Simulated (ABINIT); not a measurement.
Two runs on ZnSe (Stilleite).

It takes space group F-43m (No. 216, cubic). The conventional cell has a = 5.668 Å, b = 5.668 Å, c = 5.668 Å, α = 90.00°, β = 90.00°, γ = 90.00°. Nearest to Zn lie 4 Se at 2.45 Å. Nearest to Se lie 4 Zn at 2.45 Å. Farther neighbours and most contacts between anions are not listed.

```
Zn Se
1.0
     0.00000    2.83380    2.83380
     2.83380    0.00000    2.83380
     2.83380    2.83380    0.00000
Zn Se
1 1
Direct
  0.00000 0.00000 0.00000
  0.25000 0.25000 0.25000
```

The cell and positions come from the Crystallography Open Database and are kept as given unless a step says otherwise.

The first (ABINIT, G0W0 on PBE, norm-conserving files, 4×4×4 mesh, 119 bands, screening to 130.6 eV, Godby-Needs plasmon pole) moved the gap on the mesh from 1.29 eV to 2.01 eV.

**Question.** What gap does the second give (ABINIT, G0W0 on PBE, norm-conserving files, 4×4×4 mesh, 119 bands, screening to 130.6 eV, contour deformation)?

1.98 eV, that is −0.03 eV from the first. These two treatments agree here; that need not hold for other pole counts or grids.

The 4×4×4 mesh is coarse for this cell, which bears on the long-range parts of exchange and screening.

The many-body steps are scalar-relativistic: spin-orbit coupling is not in them.

Wall times in the study that this comes from, which may hold more runs than are used here (ABINIT, PBE, ZnSe, 2 atoms, cutoff 48 Ha), all on 4 MPI ranks of Arm Neoverse V1, shared host:

| run | k-mesh | bands | screening cutoff | frequencies | wall time |
| --- | --- | --- | --- | --- | --- |
| SCF | 6×6×6 | – | – | – | 28 s |
| states at fixed density | 4×4×4 | 129 | – | – | 38 s |
| screening | 4×4×4 | 119 | 4.8 Ha | plasmon pole | 51 s |
| G0W0 self-energy | 4×4×4 | 119 | 4.8 Ha | plasmon pole | 2.8 min |
| screening | 4×4×4 | 119 | 4.8 Ha | – | 3.1 min |
| G0W0 self-energy | 4×4×4 | 119 | 4.8 Ha | contour deformation | 2 min |

Each time is that of one step. Some steps read the files of earlier runs, which need not all be listed here.

[Paths, hosts, dates, memory and timing lines, banners, echoed tables and standing remarks are left out of the program output.]

[Logs are printed without paths, hosts, clocks, repeated set-up lines and the standing remarks that a program may print on its own settings, such as how far it seeks lower states.]

[Runs of the session that timed out or met a known fault of the program may be left out.]

[Hosts, paths, dates, database ids (printed as entryN), source tags and the programs' standing remarks are cut or masked in the printed files.]

[G0W0 gaps are taken among the corrected bands and points alone; a level outside them can change the order at an edge.]

[Where the unnamed code stands beside ABINIT at settings called matched, ABINIT's density can come from a denser mesh and the files from another edition; pairs whose starting gaps differed by over 0.03 eV were left out, so agreement reads better than it is.]
